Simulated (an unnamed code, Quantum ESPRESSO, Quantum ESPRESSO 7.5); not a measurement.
## Tuning the work function of W(110)

Aim: how a monolayer of each of several elements shifts the work function of W(110).

Program: Quantum ESPRESSO 7.5. Level of theory: plane-wave DFT, PBE, GBRV ultrasoft pseudopotentials (geometry by the unnamed code with PAW datasets; geometry under PBE). Results are calculated unless marked as measured.

Experimental background.

For W (clean (110) face), “Anisotropic work function of elemental crystals” (2019, arxiv:1902.07811) quotes earlier work: work function (clean (110) face) 5.25 eV.

### 1. The structure

The cell holds 5 atoms: 5 W. Its edges and angles: a = 2.737 Å, b = 2.737 Å, c = 24.938 Å, α = 90.0°, β = 90.0°, γ = 70.5°. It derives from W. Vacuum lies along c.

This is the clean slab. Each overlayer is one atom a surface cell, set on the long-bridge site and held there by symmetry.

### 2. Geometry from the unnamed code, clean face

A relaxation in the unnamed code fixes the structure of this slab for the runs on it.

Input file input.yaml:

```yaml
crystal:
  lattice:
    - [2.2344574285, -1.58, 0.0]
    - [2.2344574285, 1.58, 0.0]
    - [0.0, 0.0, 24.9378297142]
  atoms:
    - { symbol: W, position: [0.0, 0.0, 0.3207977635] }
    - { symbol: W, position: [0.5, 0.5, 0.4103988818] }
    - { symbol: W, position: [0.0, 0.0, 0.5] }
    - { symbol: W, position: [0.5, 0.5, 0.5896011182] }
    - { symbol: W, position: [0.0, 0.0, 0.6792022365] }
kpoints:
  mp_grid: { grid: [10, 10, 1] }
hamiltonian:
  xc: pbe
scf:
  occupations: { method: fermi_dirac, width: 0.1 }
  convergence: { dr2_threshold: 1.0e-08 }
efield:
  axis: 3
  dipole_correction: true
  ramp_position: 0.97
  ramp_width: 0.04
relax:
  f_tol: 0.01
  constraints: [{ sites: [0, 1, 2] }]
output:
  write_potential: true
  write_density: true
  volumetric_format: npy
```

On the command line:

```sh
$ dft run input.yaml --threads 4 --pin off --max-ram 8192MiB --backend cpu --events-out ev --progress --plain --runs-dir out
```

Numbers of over 12 decimals in the logs are rounded to 6 here.

What it wrote:

```text
Engine: dft, aarch64-unknown-linux-gnu
Pseudopotentials: kind: paw
Pseudopotential: W, paw, valence charge 14, recommended cutoff 420 eV (normal), W.paw
Functional definition: PBE
  parameter kappa = 0.804
  parameter beta = 0.066725
  exchange = pbe_x(kappa = kappa, mu = beta*pi^2/3)
  correlation = pbe_c(beta = beta)
Crystal: 5 atoms, lattice volume = 176.083 Å³
Basis set: ecut = 420 eV, 3489 PW (Γ), exchange–correlation on 40×40×360 points (8 copies of the dense FFT grid, shifted against one another)
Bands: 42, of which v1, the nominal top of the filled ones, is band 35 counted from 1 (34 counted from 0)
Symmetry: 4 space group operations
k-points: 31 of 100
Non-local potential: W, projectors of the file, l = 0: 3, l = 1: 2, l = 2: 2, l = 3: 1
PAW form: soft (Blöchl's): semilocal exchange-correlation on the pseudo side does not see the compensation charge
PAW one-centre angular grid: W, 590 points (default); XC on 64 Gauss nodes
Initial density: superposition of atomic densities (neutral atoms: chi_scale 0, normalization atom), corrected by the library's trained network
Initial wavefunctions: pseudopotential atomic-orbital guess
Functional: x = pbe(κ = 0.804, μ = 0.219515), c = pbe(β = 0.066725)
SCF iter   1: F=—  HF=-51921.248096 eV  |F-HF|=—  |Δ(HF+E_count)|=         —  Δρ=6.08e-3  dr2=6.65e-1  ethr=1.77e-3  p=0.000 e·Å  D=3.97e-4 V/Å  ΔV_dip=-0.01 eV  dr2_dipole=4.30e-4  V_vac-E_F(+/−)=4.97/4.98 eV  ⟨swp⟩=7.8  Hψ=13410  notcnv=0  defer=16
efield: sawtooth ramp at fractional position 0.9700 (set: `efield.ramp_position`, or a place that a band, a saddle search or an elastic batch's reference lends), width 0.0400; the density the first Hamiltonian is built on has a dipole p = 0.000 e·Å; the dipole correction subtracts the counter field D = 3.97e-4 V/Å, which shifts the + side's vacuum level by -0.01 eV against the − side's; the planar-averaged density in the ramp window peaks in size at 3.4e-5 e/Å³
automatic band count: the SCF goes on with 49 bands, as 42 were too few: the levels above may hold too much charge
preconditioner: auto → LDOS  [metal: Δε(μ)=0.033 eV  Ē_g=5.994 eV  σ=0.100 eV  W_gap=0.08  n_scr=18 (ndim 8)  ℏωp=15.3 eV  f_vac=0.483  D(μ)=4.60/eV (n_scr^D=16)  β→1.0]
SCF iter   2: F=—  HF=-51921.226747 eV  |F-HF|=—  |Δ(HF+E_count)|=   2.13e-2  Δρ=1.48e-3  dr2=5.84e-3  ethr=9.50e-4  p=0.000 e·Å  D=2.09e-5 V/Å  ΔV_dip=-0.00 eV  dr2_dipole=1.58e-5  V_vac-E_F(+/−)=4.91/4.91 eV  ⟨swp⟩=1.6  Hψ=1821  notcnv=0  defer=28
SCF iter   3: F=—  HF=-51921.225318 eV  |F-HF|=—  |Δ(HF+E_count)|=   1.43e-3  Δρ=6.74e-4  dr2=1.95e-3  ethr=8.35e-6  p=0.000 e·Å  D=3.69e-5 V/Å  ΔV_dip=-0.00 eV  dr2_dipole=4.87e-7  V_vac-E_F(+/−)=4.91/4.91 eV  ⟨swp⟩=3.6  Hψ=2959  notcnv=0  defer=28
SCF iter   4: F=—  HF=-51921.225118 eV  |F-HF|=—  |Δ(HF+E_count)|=   2.00e-4  Δρ=1.05e-4  dr2=2.95e-5  ethr=2.79e-6  p=0.000 e·Å  D=1.61e-5 V/Å  ΔV_dip=-0.00 eV  dr2_dipole=3.55e-9  V_vac-E_F(+/−)=4.91/4.91 eV  ⟨swp⟩=2.2  Hψ=1843  notcnv=0  defer=28
SCF iter   5: F=—  HF=-51921.225104 eV  |F-HF|=—  |Δ(HF+E_count)|=   1.42e-5  Δρ=3.22e-5  dr2=3.19e-6  ethr=4.21e-8  p=0.000 e·Å  D=5.83e-6 V/Å  ΔV_dip=-0.00 eV  dr2_dipole=6.79e-9  V_vac-E_F(+/−)=4.90/4.90 eV  ⟨swp⟩=3.3  Hψ=2628  notcnv=0  defer=28
SCF iter   6: F=—  HF=-51921.225184 eV  |F-HF|=—  |Δ(HF+E_count)|=   8.08e-5  Δρ=9.62e-6  dr2=5.29e-7  ethr=4.55e-9  p=0.000 e·Å  D=3.11e-6 V/Å  ΔV_dip=-0.00 eV  dr2_dipole=1.80e-9  V_vac-E_F(+/−)=4.90/4.90 eV  ⟨swp⟩=3.2  Hψ=2866  notcnv=0  defer=27
SCF iter   7: F=—  HF=-51921.225185 eV  |F-HF|=—  |Δ(HF+E_count)|=   1.86e-7  Δρ=3.06e-6  dr2=1.78e-8  ethr=7.56e-10  p=0.000 e·Å  D=1.99e-6 V/Å  ΔV_dip=-0.00 eV  dr2_dipole=1.29e-10  V_vac-E_F(+/−)=4.90/4.90 eV  ⟨swp⟩=2.2  Hψ=2087  notcnv=0  defer=27
SCF iter   8: F=-51921.225185 eV  HF=-51921.225185 eV  |F-HF|=6.55e-11  |Δ(HF+E_count)|=   6.72e-8  Δρ=9.40e-7  dr2=3.01e-9  ethr=1.43e-11  p=0.000 e·Å  D=1.51e-6 V/Å  ΔV_dip=-0.00 eV  dr2_dipole=1.64e-11  V_vac-E_F(+/−)=4.90/4.90 eV  ⟨swp⟩=11.5  Hψ=10148  notcnv=0
SCF 1 converged in 8 iterations: F = -51921.225185 eV  dr2 = 3.01e-9
  greatest PAW one-centre occupation: 1.000 electrons in one spin orbital (limit 2), on the W atom at site 4 (counted from 0), in its partial waves of l = 0
relax step   1: F+E_penalty+E_count = -51921.22518467 eV  Δ(F+E_penalty+E_count) = +0.000e0 eV  max|allowed force component| = 6.855e-1 eV/Å  Δτ_max = 0.0000 Å  (8 SCF iters, accepted)
Bands: 49, of which v1, the nominal top of the filled ones, is band 35 counted from 1 (34 counted from 0)
Initial density: handed on by an earlier stage of this run
Initial wavefunctions: those handed on with the density
iter 1 solved again at ethr=1.08e-3 eV; its pass at ethr=3.10e-3 eV (dr2=7.56e-1 eV) is discarded
SCF iter   1: F=—  HF=-51921.227699 eV  |F-HF|=—  |Δ(HF+E_count)|=         —  Δρ=8.33e-3  dr2=8.03e-1  ethr=1.08e-3  p=0.000 e·Å  D=3.72e-6 V/Å  ΔV_dip=-0.00 eV  dr2_dipole=2.47e-1  V_vac-E_F(+/−)=4.94/4.94 eV  ⟨swp⟩=1.4  Hψ=5289  notcnv=0  defer=50
efield: sawtooth ramp at fractional position 0.9700 (set: `efield.ramp_position`, or a place that a band, a saddle search or an elastic batch's reference lends), width 0.0400; the density the first Hamiltonian is built on has a dipole p = 0.000 e·Å; the dipole correction subtracts the counter field D = 3.72e-6 V/Å, which shifts the + side's vacuum level by -0.00 eV against the − side's; the planar-averaged density in the ramp window peaks in size at 5.9e-6 e/Å³
preconditioner: auto → LDOS  [metal: Δε(μ)=0.017 eV  Ē_g=6.005 eV  σ=0.100 eV  W_gap=0.04  n_scr=18 (ndim 8)  ℏωp=15.3 eV  f_vac=0.483  D(μ)=3.81/eV (n_scr^D=14)  β→1.0]
SCF iter   2: F=—  HF=-51921.207441 eV  |F-HF|=—  |Δ(HF+E_count)|=   2.03e-2  Δρ=4.63e-3  dr2=1.45e-1  ethr=1.08e-3  p=0.006 e·Å  D=6.65e-3 V/Å  ΔV_dip=-0.17 eV  dr2_dipole=3.49e-5  V_vac-E_F(+/−)=4.73/4.89 eV  ⟨swp⟩=2.5  Hψ=2347  notcnv=0  defer=50
SCF iter   3: F=—  HF=-51921.186224 eV  |F-HF|=—  |Δ(HF+E_count)|=   2.12e-2  Δρ=1.71e-3  dr2=2.22e-2  ethr=2.07e-4  p=0.004 e·Å  D=4.03e-3 V/Å  ΔV_dip=-0.10 eV  dr2_dipole=4.97e-4  V_vac-E_F(+/−)=4.79/4.90 eV  ⟨swp⟩=3.5  Hψ=3125  notcnv=0  defer=50
SCF iter   4: F=—  HF=-51921.181986 eV  |F-HF|=—  |Δ(HF+E_count)|=   4.24e-3  Δρ=3.67e-4  dr2=1.20e-3  ethr=3.17e-5  p=0.005 e·Å  D=5.42e-3 V/Å  ΔV_dip=-0.14 eV  dr2_dipole=1.20e-4  V_vac-E_F(+/−)=4.76/4.89 eV  ⟨swp⟩=2.2  Hψ=2071  notcnv=0  defer=50
[...]
SCF iter   5: F=—  HF=-51921.239095 eV  |F-HF|=—  |Δ(HF+E_count)|=   1.05e-4  Δρ=6.80e-5  dr2=2.91e-5  ethr=9.57e-7  p=0.003 e·Å  D=3.57e-3 V/Å  ΔV_dip=-0.09 eV  dr2_dipole=3.67e-6  V_vac-E_F(+/−)=4.81/4.90 eV  ⟨swp⟩=2.3  Hψ=2412  notcnv=0  defer=50
SCF iter   6: F=—  HF=-51921.239078 eV  |F-HF|=—  |Δ(HF+E_count)|=   1.73e-5  Δρ=2.93e-5  dr2=7.11e-6  ethr=4.15e-8  p=0.003 e·Å  D=3.19e-3 V/Å  ΔV_dip=-0.08 eV  dr2_dipole=5.49e-7  V_vac-E_F(+/−)=4.82/4.90 eV  ⟨swp⟩=2.8  Hψ=2578  notcnv=0  defer=50
SCF iter   7: F=—  HF=-51921.239153 eV  |F-HF|=—  |Δ(HF+E_count)|=   7.49e-5  Δρ=1.05e-5  dr2=4.54e-7  ethr=1.02e-8  p=0.003 e·Å  D=2.95e-3 V/Å  ΔV_dip=-0.07 eV  dr2_dipole=1.28e-9  V_vac-E_F(+/−)=4.82/4.90 eV  ⟨swp⟩=2.2  Hψ=2088  notcnv=0  defer=50
SCF iter   8: F=—  HF=-51921.239153 eV  |F-HF|=—  |Δ(HF+E_count)|=   4.56e-8  Δρ=4.29e-6  dr2=9.17e-8  ethr=6.48e-10  p=0.003 e·Å  D=2.90e-3 V/Å  ΔV_dip=-0.07 eV  dr2_dipole=1.20e-8  V_vac-E_F(+/−)=4.83/4.90 eV  ⟨swp⟩=2.4  Hψ=2113  notcnv=0  defer=50
SCF iter   9: F=-51921.239153 eV  HF=-51921.239153 eV  |F-HF|=2.90e-9  |Δ(HF+E_count)|=   8.45e-8  Δρ=1.47e-6  dr2=7.37e-9  ethr=1.43e-11  p=0.003 e·Å  D=2.88e-3 V/Å  ΔV_dip=-0.07 eV  dr2_dipole=2.33e-14  V_vac-E_F(+/−)=4.83/4.90 eV  ⟨swp⟩=9.8  Hψ=11019  notcnv=0
SCF 3 converged in 9 iterations: F = -51921.239153 eV  dr2 = 7.37e-9
relax step   3: F+E_penalty+E_count = -51921.23915314 eV  Δ(F+E_penalty+E_count) = -1.397e-2 eV  max|allowed force component| = 8.860e-2 eV/Å  Δτ_max = 0.0384 Å  (9 SCF iters, accepted)
SCF iter   1: F=—  HF=-51921.239825 eV  |F-HF|=—  |Δ(HF+E_count)|=         —  Δρ=6.86e-4  dr2=3.45e-3  ethr=1.24e-4  p=0.003 e·Å  D=2.88e-3 V/Å  ΔV_dip=-0.07 eV  dr2_dipole=1.10e-4  V_vac-E_F(+/−)=4.82/4.90 eV  ⟨swp⟩=2.2  Hψ=2426  notcnv=0  defer=51
efield: sawtooth ramp at fractional position 0.9700 (set: `efield.ramp_position`, or a place that a band, a saddle search or an elastic batch's reference lends), width 0.0400; the density the first Hamiltonian is built on has a dipole p = 0.003 e·Å; the dipole correction subtracts the counter field D = 2.88e-3 V/Å, which shifts the + side's vacuum level by -0.07 eV against the − side's; the planar-averaged density in the ramp window peaks in size at 3.5e-6 e/Å³
preconditioner: auto → LDOS  [metal: Δε(μ)=0.008 eV  Ē_g=5.988 eV  σ=0.100 eV  W_gap=0.02  n_scr=18 (ndim 8)  ℏωp=15.3 eV  f_vac=0.483  D(μ)=4.15/eV (n_scr^D=16)  β→1.0]
SCF iter   2: F=—  HF=-51921.239628 eV  |F-HF|=—  |Δ(HF+E_count)|=   1.96e-4  Δρ=3.20e-4  dr2=7.01e-4  ethr=4.93e-6  p=0.002 e·Å  D=2.32e-3 V/Å  ΔV_dip=-0.06 eV  dr2_dipole=2.68e-5  V_vac-E_F(+/−)=4.84/4.90 eV  ⟨swp⟩=2.0  Hψ=2217  notcnv=0  defer=51
SCF iter   3: F=—  HF=-51921.239569 eV  |F-HF|=—  |Δ(HF+E_count)|=   5.94e-5  Δρ=1.25e-4  dr2=1.18e-4  ethr=1.00e-6  p=0.002 e·Å  D=2.49e-3 V/Å  ΔV_dip=-0.06 eV  dr2_dipole=1.84e-5  V_vac-E_F(+/−)=4.84/4.90 eV  ⟨swp⟩=2.8  Hψ=2584  notcnv=0  defer=51
SCF iter   4: F=—  HF=-51921.239545 eV  |F-HF|=—  |Δ(HF+E_count)|=   2.44e-5  Δρ=2.91e-5  dr2=6.85e-6  ethr=1.68e-7  p=0.002 e·Å  D=2.39e-3 V/Å  ΔV_dip=-0.06 eV  dr2_dipole=1.82e-6  V_vac-E_F(+/−)=4.84/4.90 eV  ⟨swp⟩=2.7  Hψ=2193  notcnv=0  defer=51
SCF iter   5: F=—  HF=-51921.239607 eV  |F-HF|=—  |Δ(HF+E_count)|=   6.25e-5  Δρ=1.05e-5  dr2=4.07e-7  ethr=9.79e-9  p=0.002 e·Å  D=2.36e-3 V/Å  ΔV_dip=-0.06 eV  dr2_dipole=4.26e-9  V_vac-E_F(+/−)=4.84/4.90 eV  ⟨swp⟩=2.1  Hψ=2069  notcnv=0  defer=51
SCF iter   6: F=—  HF=-51921.239607 eV  |F-HF|=—  |Δ(HF+E_count)|=   6.67e-8  Δρ=4.40e-6  dr2=4.76e-8  ethr=5.82e-10  p=0.002 e·Å  D=2.35e-3 V/Å  ΔV_dip=-0.06 eV  dr2_dipole=2.29e-9  V_vac-E_F(+/−)=4.84/4.90 eV  ⟨swp⟩=3.1  Hψ=2611  notcnv=0  defer=51
SCF iter   7: F=—  HF=-51921.239607 eV  |F-HF|=—  |Δ(HF+E_count)|=   4.63e-8  Δρ=2.02e-6  dr2=1.18e-8  ethr=1.43e-11  p=0.002 e·Å  D=2.35e-3 V/Å  ΔV_dip=-0.06 eV  dr2_dipole=3.91e-11  V_vac-E_F(+/−)=4.84/4.90 eV  ⟨swp⟩=11.5  Hψ=10252  notcnv=0
SCF iter   8: F=-51921.239607 eV  HF=-51921.239607 eV  |F-HF|=1.60e-10  |Δ(HF+E_count)|=   1.59e-8  Δρ=4.66e-7  dr2=6.42e-10  ethr=1.43e-11  p=0.002 e·Å  D=2.35e-3 V/Å  ΔV_dip=-0.06 eV  dr2_dipole=1.34e-10  V_vac-E_F(+/−)=4.84/4.90 eV  ⟨swp⟩=10.8  Hψ=9360  notcnv=0
SCF 4 converged in 8 iterations: F = -51921.239607 eV  dr2 = 6.42e-10
relax step   4: F+E_penalty+E_count = -51921.23960729 eV  Δ(F+E_penalty+E_count) = -4.542e-4 eV  max|allowed force component| = 4.792e-3 eV/Å  Δτ_max = 0.0119 Å  (8 SCF iters, accepted)
NSCF: frozen V_eff on 31 k-points
the band table was solved once a step of the walk had ended and its energy, with any forces and stress, was formed, with the checks that follow a solve (7979 applications of the Hamiltonian). They found nothing against the state; the energy, forces and stress were not computed again (output.eigenvalues in the input reference)
WARN: The output density's exchange-correlation potential varies sharply where the density is thin. Do not read a vacuum level from v_tot or v_xc, or from such a field of the output density. On a cell that repeats whose density bears no net charge and no dipole along the vacuum's axis use v_es (v_loc + v_h of the components); under efield.dipole_correction with no amplitude use v_es + v_field, which holds any externa [...]
SCF converged after 8 iterations
Free energy (F): -51921.239607 eV
Harris-Foulkes:  -51921.239607 eV  (|F-HF|=1.60e-10)
Internal energy: -51921.103270 eV  (E = F + TS)
E sigma→0 (E₀):  -51921.171439 eV
Entropy (-TS):   -0.136337 eV (-27.267 meV/atom)
Fermi energy:    7.601390 eV
Dipole field:    D = 0.002364 V/Å  (p = 0.002301 e·Å, saw-weighted, corrected)
Work function:   Φ+ = 4.8405 eV   Φ− = 4.8994 eV
Levels:          The Fermi level and band energies are counted from a zero that moves with the ramp; work functions are not
--- Per-component energies (eV) ---
  E_band       = -1451.583910
  E_kinetic    = 2243.310309
  E_local      = -83863.918333  (includes V_loc(G=0)·N_el)
  E_nonlocal   = 4.835049
  E_hartree    = 40988.726452
  E_xc         = -1330.618544
  E_vxc        = -1188.546781  (∫ρ·V_xc dr)
  E_paw        = -42812.423649  (= ΣΔE_a)
  E_vpaw       = -624.676278  (= ΣTr[D̂ρ^β])
  E_aug_tail   = -0.000290  (compensation charges beyond the density's cutoff)
  E_efield     = 0.000003  (sawtooth field / dipole correction)
  E_vefield    = -0.042458  (∫n·V_field dr)
  E_ewald      = 32848.985732
  E_smearing   = -0.136337  (= −TS)
  E_closure    = 0.000000  (closes the sum)
  Σ components = -51921.239607   (vs F -51921.239607, Δ=0.00e0)
--- Forces (eV/Å), atoms counted from 1 ---
  atom   1  W      0.00000000     0.00000000     0.35520964
  atom   2  W      0.00000000    -0.00000000    -0.67695346
  atom   3  W      0.00000000     0.00000000     0.32673532
  atom   4  W      0.00000000    -0.00000000    -0.00479239
  atom   5  W      0.00000000    -0.00000000    -0.00020864
  max |Σ_I F_I| component: 9.52e-6 eV/Å
--- Band table (eV; the first three rows and the last of 31) ---
  k-point 0: bands = [... 31 lower, 6.1690, 6.2650, 6.3407, 6.7019, 7.4373, 7.7351, 8.1586, 9.1928, ... 10 higher]
  k-point 1: bands = [... 31 lower, 6.0209, 6.0910, 6.5532, 6.9761, 7.0487, 7.5955, 8.0879, 8.9659, ... 10 higher]
  k-point 2: bands = [... 31 lower, 5.7331, 5.8712, 6.2839, 6.4690, 7.5996, 7.8327, 8.8323, 8.9559, ... 10 higher]
  k-point 30: bands = [... 31 lower, 7.2810, 7.9734, 8.2514, 8.4765, 9.2290, 9.4584, 9.5168, 9.5340, ... 10 higher]
--- Relaxed structure (4 steps of the walk, 3 accepted, 0 SCFs on fresh bases) ---
  F+E_penalty+E_count = -51921.23960729 eV   max|allowed force component| = 4.792e-3 eV/Å
  atoms:
    - { symbol: W, position: [0.0, 0.0, 0.320798] }
    - { symbol: W, position: [0.5, 0.5, 0.410399] }
    - { symbol: W, position: [0.0, 0.0, 0.5] }
    - { symbol: W, position: [0.5, 0.5, 0.591212] }
    - { symbol: W, position: [0, 0, 0.679030] }
```

Wall time 29 s (4 threads of Arm Neoverse V1, shared host); peak memory 0.57 GiB; 1.7 min of CPU time.

The steps of the relaxation:

```csv
step,energy less that of the first step (eV),largest force component (eV/Å)
1,0.0000,0.6855
2,0.0433,1.3541
3,-0.0140,0.0886
4,-0.0144,0.0048
```

Relaxation step 2 was tried and not accepted.

Forces are held to the 4 operations that the run works with; a distortion that breaks them can't arise in this run.

The atoms that moved most (Å):

```csv
atom,dx,dy,dz,length
W4,0.000,0.000,0.040,0.040
```

Final coordinates:

```xyz
5
Lattice="2.2345 -1.5800 0.0000 2.2345 1.5800 0.0000 0.0000 0.0000 24.9378" Properties=species:S:1:pos:R:3
W     0.0000    0.0000    8.0000
W     2.2345    0.0000   10.2345
W     0.0000    0.0000   12.4689
W     2.2345    0.0000   14.7435
W     0.0000    0.0000   16.9335
```

The relaxation lowers the energy by 3 meV an atom. Held were the atoms numbered 1, 2 and 3; the forces quoted are those on the free ones.

This step gave:

* free energy: -51921.2396 eV
* energy at zero smearing: -51921.1714 eV
* smearing term TS: 0.1363 eV
* Fermi energy: 7.601 eV
* symmetry operations: 4
* work function of the upper face: 4.840 eV
* work function of the lower face: 4.899 eV
* dipole along the normal: 0.002301 e·Å

[end of part 1 of 9]

[Logs are printed without paths, hosts, clocks, repeated set-up lines and the standing remarks that a program may print on its own settings, such as how far it seeks lower states.]

[Hosts, paths, dates, database ids (printed as entryN), source tags and the programs' standing remarks are cut or masked in the printed files.]

[Maps of the electrostatic potential energy from the unnamed code leave out the sawtooth potential of an applied field or a dipole correction, so their vacuum need not be flat; planar profiles and work functions include it.]
